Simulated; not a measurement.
# Charge state 0 of Si_C in SiC (F-43m), part 2 of 2

Aim: the structure, spin and electronic states of Si_C in SiC (F-43m) with charge 0. The model is a cell of 54 host atoms with 1 C taken out and 1 Si put in.

Plane-wave PAW DFT, r2SCAN; relaxation and single points of a defect supercell.

So far: The structure; Relaxing the atoms, r2SCAN.

### Step 3. Single point on the relaxed structure

Level of this step: plane-wave PAW DFT, r2SCAN; single point of a neutral defect supercell on the structure relaxed with r2SCAN.

This run also reports how far each state near the gap is spread.

The input, q0.point/input.yaml:

```yaml
crystal:
  checkpoint: "../q0.relax.run"
  host: checkpoint
basis:
  ecutwfc: 500
  xc_grid: 2
hamiltonian:
  xc: r2scan
kpoints:
  mp_grid: { grid: [2, 2, 2], shift: [0.5, 0.5, 0.5] }
scf:
  occupations: { method: fixed }
  max_iter: 100
output:
  forces: true
  eigenvalues: true
  charged_corrections:
    epsilon: 7.01
    static_epsilon: 10.34
    defect_position: [0.416667, 0.416667, 0.416667]
  eigenstates: { localisation: true }
  populations: true
  band_densities: [{ bands: [v1, v1] }, { bands: [c1, c1] }]
  write_density: true
  write_potential: true
  volumetric_format: npy
checkpoint:
  read: "../q0.relax.run"
  write: "../q0.point.run"
  compress: false
  write_wavefunctions: false
  write_every: 100000
```

Run with:

```console
dft run input.yaml --threads 4 --pin off --max-ram 7536MiB --backend cpu --events-out ev --progress --plain --runs-dir out
```

Numbers of over 12 decimals in the logs are rounded to 6 here.

What it wrote:

```text
[...]
crystal.checkpoint: the structure is that of <dir>, a `relax` run, at its step 5: its result, under r2scan at a charge of 0 e; 54 atoms read, 0 with a starting moment; crystal.structure_sha256 for this input is
[...]
Crystal: 54 atoms, lattice volume = 558.130 Å³
Basis set: ecut = 500 eV, 14163 PW (Γ), exchange–correlation on 144×144×144 points (8 copies of the dense FFT grid, shifted against one another)
Bands: 162, of which v1, the nominal top of the filled ones, is band 108 counted from 1 (107 counted from 0)
Symmetry: 1 space group operations
[...]
k-points: 4 of 8 (time reversal used)
[...]
SCF iter   1: F=—  HF=-24448.619153 eV  |F-HF|=—  |Δ(HF+E_count)|=         —  Δρ=9.16e-7  dr2=4.40e-9  dr2_τ=1.12e-10  ethr=6.44e-12  ⟨swp⟩=3.0  Hψ=1523  notcnv=0
[...]
SCF iter   2: F=-24448.619153 eV  HF=-24448.619153 eV  |F-HF|=8.51e-10  |Δ(HF+E_count)|=   1.47e-9  Δρ=5.91e-7  dr2=1.84e-9  dr2_τ=2.69e-11  ethr=2.04e-12  ⟨swp⟩=6.0  Hψ=2720  notcnv=0
SCF 1 converged in 2 iterations: F = -24448.619153 eV  dr2 = 1.84e-9
[...]
SCF converged after 2 iterations
Free energy (F): -24448.619153 eV
[...]
Internal energy: -24448.619153 eV  (E = F + TS)
E sigma→0 (E₀):  -24448.619153 eV
Fermi energy:    10.115149 eV
[...]
--- Forces (eV/Å), atoms counted from 1 ---
  atom   1  Si     0.00204588     0.00251337     0.00152505
  atom   2  C     -0.00077247    -0.00032825    -0.00069797
  [... 9 atoms left out ...]
  atom  12  C      0.00301787     0.00838736    -0.00347181
  [... 3 atoms left out ...]
  atom  16  C      0.00629936    -0.00557112     0.00622311
  [... 7 atoms left out ...]
  atom  24  C      0.00163079    -0.00104296    -0.00159358
  [... 2 atoms left out ...]
  atom  27  Si    -0.00783479    -0.01011893    -0.00741297
  atom  28  Si     0.00277828     0.00302406     0.00521688
  atom  29  Si     0.00928686     0.00359648    -0.00690687
  atom  30  C     -0.00247640    -0.00329887     0.00041286
  [... 2 atoms left out ...]
  atom  33  Si     0.00588564    -0.01000615     0.00340992
  atom  34  C     -0.00007628     0.00225512     0.00027645
  [... 10 atoms left out ...]
  atom  45  Si    -0.01154463     0.00632811     0.00104564
  [... 9 atoms left out ...]
  max |Σ_I F_I| component: 9.65e-4 eV/Å
--- Band table (eV) ---
[...]
[... further k-points left out ...]
--- Löwdin populations: 54 sites ---
  site symbol       q [e]
     0     Si      2.8977
     1      C      5.0259
  [... 9 atoms left out ...]
    11      C      5.0245
  [... 3 atoms left out ...]
    15      C      5.0246
  [... 7 atoms left out ...]
    23      C      5.0246
  [... 2 atoms left out ...]
    26     Si      3.1348
    27     Si      4.1802
    28     Si      3.1358
    29      C      5.0233
  [... 2 atoms left out ...]
    32     Si      3.1357
    33      C      5.0234
  [... 10 atoms left out ...]
    44     Si      3.1358
  [... 9 atoms left out ...]
  spilling = 0.010506 (of n_electrons = 216.000000)
--- Band densities, each state counted as filled ---
  window                                       electrons  max residual (eV)  cut levels
  bands: [v1, v1]                               2.000000             1.5e-9           0
  bands: [c1, c1]                               2.000000             7.7e-6           0
```

Wall time 24 s (4 threads of Arm Neoverse V1, shared host); peak memory 2.4 GiB.

States next to the filling edge at the first k-point, on the run's own zero (eigenstates.tsv). The participation number counts the atoms that a state is spread over, of 54; bands count from 0.

```tsv
spin	band	energy (eV)	occupation	participation	largest share on	share
both	102	8.716	2.00	36.2	C50	0.05
both	103	9.137	2.00	31.4	C38	0.05
both	104	9.137	2.00	31.4	C14	0.05
both	105	9.593	2.00	10.3	Si28	0.22
both	106	10.114	2.00	11.1	Si28	0.21
both	107	10.115	2.00	11.1	Si28	0.21
both	108	12.216	0.00	48.6	Si27	0.04
both	109	12.306	0.00	49.7	Si19	0.03
both	110	12.306	0.00	49.7	Si3	0.03
both	111	13.050	0.00	48.5	Si27	0.04
both	112	13.058	0.00	49.0	Si28	0.04
```

Under r2SCAN at the first k-point of a 2×2×2 shifted mesh, the highest filled state is spread over 11 of 54 atoms, and the lowest empty one, 2.10 eV above it, is spread over 49 of 54 atoms.

Valence electrons by atom (Löwdin), nearest atoms first, with the excess over far atoms of the same element, which can also hold differences between inequivalent host sites (the log counts sites from 0):

```tsv
atom	distance from the centre (Å)	electrons	excess
Si28	0.00	4.180	1.290
Si29	2.12	3.136	0.246
Si33	2.12	3.136	0.246
Si45	2.12	3.136	0.246
Si27	2.12	3.135	0.245
C30	3.13	5.023	0.002
C12	3.13	5.025	0.003
C34	3.13	5.023	0.002
```

Smooth density of the highest filled band in the ac plane at fractional y = 0.417, through the centre, with atoms of C and Si within 0.45 Å of it.

Ten steps, logarithmic in the rise over the least value, from '_' (0.00 Å⁻³) to '@' (0.11 Å⁻³), each cell a mean:
```
..____..............::------..____..__::==**##**==::
==--..________::--==--::....______..____::--====--==
##**--________::==++++--..______......____....::==**
%%##++..__..__..--++**==::______..::::..______..==**
%%@@**::--::::....==**++--..____..--==--..____..--**
**%%%%##**==--::..::++++::..______::------..____::==
::==%%@@%%**==::..::++**++--..______..::==--::____..
..--**%%##++--::::..--++++==--..______..----::..____
..::==++++----++**++--::----::::..______........____
__..::::::::++##%%%%**--........::::..______________
..________::++##@@@@%%++--..__..------__________..::
--::______::++##%%@@%%**==--..__--++==::........::--
++==::::..::==**##%%##**++++==::::++**==--==--::::==
++**++++==::--++******++##%%##++::==####****++==::--
====++**++--::--==++++**%%@@@@%%++::++++**##**++--::
::::--==++==::::--====**%%@@@@@@##--::--::++**++==::
__....::----::..::----++##%%@@@@##==..::....--==--..
..______......__..::::--++**####**--::--::..__......
....__________..::--::::--======----====--::______..
::::..________..--====::........--**##**==::______..
--==::..______..--++++==..____..==##@@%%==..______..
::----::::..____..--++==::____..==**%%@@**++==::..__
__..--==--::..__..::==++==..__..--==++**@@@@##++--__
____..----::..____::--++++--..__..::::--##@@%%##++..
```
Columns run along a (9.2 Å), rows up along c (9.2 Å). Atoms in or near the plane, at fractional coordinates: C at (0.08, 0.08), C at (0.08, 0.42), C at (0.08, 0.75), C at (0.42, 0.08), Si at (0.42, 0.42), C at (0.42, 0.75), C at (0.76, 0.08), C at (0.76, 0.42), C at (0.75, 0.75).

Smooth density of the lowest empty band in the ac plane at fractional y = 0.417, through the centre, with atoms of C and Si within 0.45 Å of it.

Ten steps, logarithmic in the rise over the least value, from '0' (0.03 × 1e-2 Å⁻³) to '9' (1.06 × 1e-2 Å⁻³), each cell a mean:
```
87545788864445689864323589
86424677763014578764322467
65434566654113466643443335
56544554467643345566654323
67764442578864234678865323
67886433689885323688985334
67898655689976555478875455
75678767667876688656765578
86456667654444689863455689
86434456663024678874245678
75433345677544566764234567
66543235778875444566533345
78875225777887523678753114
78998435775688622799875104
67899656887678743689886445
66777666788777765678865667
74334567777766667765434678
75345566765444456763335678
76446665665312346664355667
77645664578642345776445556
78874553589974334789754324
78886442489985343688874445
89888654478886566567775567
88777777666776788766655688
```
Columns run along a (9.2 Å), rows up along c (9.2 Å). Atoms in or near the plane, at fractional coordinates: C at (0.08, 0.08), C at (0.08, 0.42), C at (0.08, 0.75), C at (0.42, 0.08), Si at (0.42, 0.42), C at (0.42, 0.75), C at (0.76, 0.08), C at (0.76, 0.42), C at (0.75, 0.75).

Electrostatic potential energy in the ac plane at fractional y = 0.417, through the centre, with atoms of C and Si within 0.45 Å of it. With pseudopotentials it is smooth inside the atoms' cores, unlike the true potential.

Ten even steps from '_' (-55 eV) to '@' (13 eV), each cell a mean:
```
++##@@@@@@@@##++==**%%@@@@@@%%**====##%%@@@@@@%%**==
++##@@@@@@@@%%##****%%@@@@@@@@%%**++**%%@@@@@@@@%%**
%%%%@@@@@@@@@@@@%%%%%%@@@@@@@@@@%%%%%%%%@@@@@@@@@@%%
%%##%%@@@@@@@@@@@@%%##@@@@@@@@@@@@%%%%%%@@@@@@@@@@@@
++::--##@@@@@@@@%%++::==%%@@@@@@@@##==--**@@@@@@@@@@
**____--%%@@%%%%%%++____==%%@@@@@@%%--__..##@@@@@@@@
%%==..::##%%######%%==..--##%%####%%**::__++%%%%##%%
##%%####%%%%##++**%%%%####%%%%**++**%%##**##%%##++++
++##@@@@@@@@%%****##@@@@@@@@%%##====##%%@@@@@@%%**==
**##@@@@@@@@@@%%%%%%@@@@@@@@@@%%**++##%%@@@@@@@@%%**
%%%%@@@@@@@@@@@@%%%%%%@@@@@@@@@@%%%%%%%%@@@@@@@@@@%%
%%%%%%@@@@@@@@@@%%****%%@@@@@@@@@@%%%%%%@@@@@@@@@@@@
**--==%%@@@@@@@@##--::--##@@@@@@@@%%==--**@@@@@@@@@@
**____==%%@@@@@@##--____--##@@@@@@%%--____**@@@@@@@@
%%==__::##@@%%%%%%**::__::**%%@@%%%%##::__==%%%%##%%
##%%****%%%%####%%%%**====**%%%%####%%##**##%%##++++
++##@@@@@@%%##++**%%%%%%%%%%@@%%**++**%%@@@@@@%%**==
**##@@@@@@@@%%****##@@@@@@@@@@@@%%****##@@@@@@@@%%**
%%%%@@@@@@@@@@%%%%%%@@@@@@@@@@@@@@%%%%%%@@@@@@@@@@%%
%%%%%%@@@@@@@@@@@@%%%%@@@@@@@@@@@@@@%%%%@@@@@@@@@@@@
**--==##@@@@@@@@%%++--**@@@@@@@@@@%%++==##@@@@@@@@@@
**..__--%%@@@@@@%%==____++@@@@@@@@%%--__..##@@@@@@@@
%%==....**%%%%##%%##::__--##%%##%%%%**..__==%%%%##%%
##%%##**##%%##++**####++**%%%%**++**%%##++**%%##++++
```
Columns run along a (9.2 Å; values clipped at the 3rd and 97th percentile), rows up along c (9.2 Å). Atoms in or near the plane, at fractional coordinates: C at (0.08, 0.08), C at (0.08, 0.42), C at (0.08, 0.75), C at (0.42, 0.08), Si at (0.42, 0.42), C at (0.42, 0.75), C at (0.76, 0.08), C at (0.76, 0.42), C at (0.75, 0.75).

From the caveats of place-levels on the r2SCAN run of this state at a 2×2×2 shifted mesh, each cut to its opening words:

- charge 0: its alignment with the host at atomic sites is doubtful: the mean over the far sites moves by +0.1525 eV from their farther parts to their nearer, more than [...]

### Step 4. Results

| Item | Value |
| --- | --- |
| charge | 0 |
| total moment | none, the run has no spin polarisation |
| energy gained in the first finished relaxation of this state as set up | 5.96 eV, from the randomly displaced start |
| largest displacement from the ideal sites | 0.24 Å |
| neighbours of Si28 | Si 2.12, Si 2.12, Si 2.12, Si 2.12, C 3.13, C 3.13, C 3.13, C 3.13, C 3.13, C 3.13, C 3.13, C 3.13, C 3.13, C 3.13 Å |
| move of Si28 off its site | 0.00 Å |
| highest filled state at the first k-point | spread over 11 of 54 atoms |
| lowest empty state at the first k-point | 2.10 eV above it, spread over 49 of 54 atoms |

At charge 0 the cell relaxes by 5.96 eV from its start (a figure that depends in part on that start) in its first finished relaxation; after the last one (r2SCAN) atoms stand up to 0.24 Å from the ideal sites; at the first k-point the highest filled state is spread over 11 of 54 atoms and the lowest empty one lies 2.10 eV above it. place-levels (r2SCAN) holds charge 0 at 0 μB, and puts (+1/0) at 0.32 eV and (0/−1) at 1.77 eV (with band filling) (no change of the lowest state) above the valence top, with a gap of 1.71 eV. The energy fell by 5.961 eV from the randomly displaced start; against the sites as typed, Si29 ends farthest off, by 0.24 Å, once the mean shift is taken out. Limits: r2SCAN makes the gap too small and tends to spread out bound carriers.

[Logs are printed without paths, hosts, clocks, repeated set-up lines and the standing remarks that a program may print on its own settings, such as how far it seeks lower states.]

[Hosts, paths, dates, database ids (printed as entryN), source tags and the programs' standing remarks are cut or masked in the printed files.]

[A defect's name tells the site on which it was built; relaxed atoms can leave that site.]

[For some hosts the program warned that the k-mesh of the response run may be too coarse for force constants and the static dielectric constant; such warnings are not shown here.]
